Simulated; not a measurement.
## EuFe2As2: easy axis and its convergence

Aim: the direction that the moments of EuFe2As2 prefer, and how far the answer is converged.

Method: LDA with U = 6 eV on Eu f; plane-wave spin-polarised DFT, collinear, default PAW files, self-consistent single point.

Most raw output is cut from this account.

**1. The structure**

It takes space group I4/mmm (No. 139, tetragonal). Conventional cell: a = 3.906 Å, b = 3.906 Å, c = 12.125 Å, α = 90.00°, β = 90.00°, γ = 90.00°. Nearest to Eu lie 8 As at 3.23 Å and 8 Fe at 3.61 Å. Nearest to Fe lie 4 As at 2.38 Å and 4 Fe at 2.76 Å and 4 Eu at 3.61 Å. Nearest to As lie 4 Fe at 2.38 Å and 4 Eu at 3.23 Å. Farther neighbours are not listed.

**2. The magnetic state**

The anisotropy is taken about the ferromagnetic state from the start «ferro +++», the lowest with moments of 1 typed order that finished (3 did not); other orders were not tried. Wavevectors q are in fractions of the reciprocal vectors of the smallest cell of the crystal, not of the conventional one.

File input.yaml:

```yaml
crystal:
  lattice:
    - [-1.9531, 1.9531, 6.06235]
    - [1.9531, -1.9531, 6.06235]
    - [1.9531, 1.9531, -6.06235]
  atoms:
    - { symbol: Eu, position: [0.0, 0.0, 0.0], spin: 7.0 }
    - { symbol: Fe, position: [0.25, 0.75, 0.5], spin: 2.8 }
    - { symbol: Fe, position: [0.75, 0.25, 0.5], spin: 2.8 }
    - { symbol: As, position: [0.3625, 0.3625, 0.0] }
    - { symbol: As, position: [0.6375, 0.6375, 0.0] }
magnetization:
  spin_polarized: true
kpoints:
  mp_grid: { grid: [16, 16, 16] }
hamiltonian:
  xc: lda
  hubbard: { sites: [{ species: Eu, l: f, u_eff: 6.0 }] }
scf:
  occupations: { method: fermi_dirac, width: 0.05 }
checkpoint:
  write: ground.run
  compress: false
  write_wavefunctions: false
  write_every: 100000
```

Run with:

```sh
> dft run input.yaml --threads 4 --pin off --max-ram 8192MiB --backend cpu --events-out ev --progress --plain --runs-dir out
```

Wall time 4.6 min (4 threads of Arm Neoverse V1, shared host); peak memory 3.9 GiB.

Site moment by atom:

```csv
atom,site moment (μB)
Eu1,6.92
Fe2,0.50
Fe3,0.50
As4,-0.03
As5,-0.03
```

**3. Anisotropy on a 20×20×20 mesh**

Without spin–orbit coupling the computed energy does not depend on the moments' direction. This run adds it in second variation and turns the moments along several directions.

input.yaml, the sections that differ from step 2:

```yaml
crystal:
  lattice:
    - [-1.9531, 1.9531, 6.06235]
    - [1.9531, -1.9531, 6.06235]
    - [1.9531, 1.9531, -6.06235]
  atoms:
    - { symbol: Eu, position: [0.0, 0.0, 0.0], spin: 6.9 }
    - { symbol: Fe, position: [0.25, 0.75, 0.5] }
    - { symbol: Fe, position: [0.75, 0.25, 0.5] }
    - { symbol: As, position: [0.3625, 0.3625, 0.0] }
    - { symbol: As, position: [0.6375, 0.6375, 0.0] }
scf:
  occupations: { method: fermi_dirac, width: 0.05 }
  lower_state_search: "off"
output:
  eigenstates:
    nscf_kmesh: { grid: [20, 20, 20] }
    top_band: c120
    magnetocrystalline_anisotropy: {}
checkpoint:
  read: ground.run
# magnetization, kpoints, hamiltonian: as in step 2
```

It took 9.7 min on 4 threads; peak memory 5.1 GiB.

Numbers from this step:

```
free energy                     : -26955.4685 eV
magnetization                   : 8.056 μB
symmetry operations             : 16
final state                     : ferromagnetic
electrons in the Hubbard shells : 6.974 electrons
kernel scale                    : 1.003
Goldstone residual              : 0.005605
uniaxial constants K1, K2       : 0.1697, 0.008431 meV
K1, K2 by tetrahedra            : 0.2254, 0.005651 meV
```

Force theorem, second variation; meV a cell from the first direction. Anisotropy, by row:

```
      x       y       z  energy (meV)  energy tetrahedra (meV)  beyond first order (meV)  spread (meV)  spread tetrahedra (meV)  on atom Eu1 (meV)  on atom Fe2 (meV)  on atom Fe3 (meV)  on atom As4 (meV)  on atom As5 (meV)
      0       0       1             0                        0                    0.2933             0                        0                  0                  0                  0                  0                  0
-0.7071  0.7071       0        0.1772                   0.2301                     0.208       0.05704                   0.2336             0.3074           -0.06706           -0.06706           -0.01467           -0.01467
     -1       0       0         0.179                   0.2321                    0.2078       0.05753                   0.2403             0.3107           -0.06721           -0.06721           -0.01504           -0.01504
   -0.5     0.5  0.7071       0.08672                   0.1139                    0.1592        0.0284                   0.1181             0.1505           -0.03349           -0.03349          -0.007182          -0.007182
```

Energies count from the first direction. The columns «spread» are the scatter between sub-meshes. A cell here is the cell of the run, with 5 atoms. «Beyond first order» is the run's estimate of what its approximation leaves out. The last columns give the parts found on single atoms, which need not add up to the whole.

The directions spread over 0.179 meV a cell, the easiest of those tried, (0.00, 0.00, 1.00), lying 0° from the conventional c axis. The largest of the run's measures of uncertainty (scatter between sub-meshes where computed, gap between the sums, terms beyond first order) is 0.293 meV.

**4. Anisotropy on a 14×14×14 mesh**

Differences of this size are sensitive to the sampling, so the pass is repeated on another mesh.

input.yaml: that of step 3 with these lines changed.

```diff
@@ -23,3 +23,3 @@
   eigenstates:
-    nscf_kmesh: { grid: [20, 20, 20] }
+    nscf_kmesh: { grid: [14, 14, 14] }
     top_band: c120
```

Wall time 4.2 min (4 threads); peak memory 4.1 GiB.

Read from the output:

| Item | Value |
| --- | --- |
| free energy | -26955.4685 eV |
| magnetization | 8.056 μB |
| symmetry operations | 16 |
| final state | ferromagnetic |
| electrons in the Hubbard shells | 6.974 electrons |
| kernel scale | 1.003 |
| Goldstone residual | 0.005591 |
| uniaxial constants K1, K2 | 0.1634, 0.008719 meV |
| K1, K2 by tetrahedra | 0.1888, 0.007110 meV |

Force theorem, second variation; meV a cell from the first direction. Anisotropy, by row:

```csv
x,y,z,energy (meV),energy tetrahedra (meV),beyond first order (meV),spread (meV),spread tetrahedra (meV),on atom Eu1 (meV),on atom Fe2 (meV),on atom Fe3 (meV),on atom As4 (meV),on atom As5 (meV)
0,0,1,0,0,0.2933,0,0,0,0,0,0,0
-0.7071,0.7071,0,0.1714,0.1961,0.208,0.1347,0.6156,0.3078,-0.06995,-0.06995,-0.01444,-0.01444
-1,0,0,0.1729,0.1956,0.2078,0.135,0.5906,0.3111,-0.07026,-0.07026,-0.0148,-0.0148
-0.5,0.5,0.7071,0.08371,0.09621,0.1592,0.06738,0.3206,0.1507,-0.03502,-0.03502,-0.007073,-0.007073
```

The directions spread over 0.173 meV a cell, the easiest of those tried, (0.00, 0.00, 1.00), lying 0° from the conventional c axis. The largest of the run's measures of uncertainty (scatter between sub-meshes where computed, gap between the sums, terms beyond first order) is 0.616 meV.

**5. The meshes together**

```
    mesh  range of energies (meV a cell)  easiest, from c (°)     time
14×14×14                           0.173                    0  4.2 min
20×20×20                           0.179                    0  9.7 min
```

**6. Results**

| Item | Value |
| --- | --- |
| spread of the directions' energies | 0.179 meV a cell |
| largest measure of uncertainty | 0.293 meV |

What this shows: The easy direction is not determined: the directions spread over 0.179 meV a cell, while its error estimate, its scatter between sub-meshes or the gap between its two sums reaches 0.293 meV. Between the last two meshes the direction of the smeared sum stays and the size goes from 0.173 to 0.179 meV.

What this leaves open: The dipole–dipole energy is not included. The cell is a database entry; whether it is the phase that this substance takes at low temperature was not checked, so the results belong to this structure alone. The 4f shell is half filled, so it carries no orbital moment to first order.

[Logs and program files are shortened in this print: banners, set-up blocks, solver, clock and traceback lines can be left out without a mark of their own.]

[Logs are printed without paths, hosts, clocks, repeated set-up lines and the standing remarks that a program may print on its own settings, such as how far it seeks lower states.]

[Hosts, paths, dates, database ids (printed as entryN), source tags and the programs' standing remarks are cut or masked in the printed files.]

[Where a cell is said to come from a database of computed structures, the database is the Materials Project.]
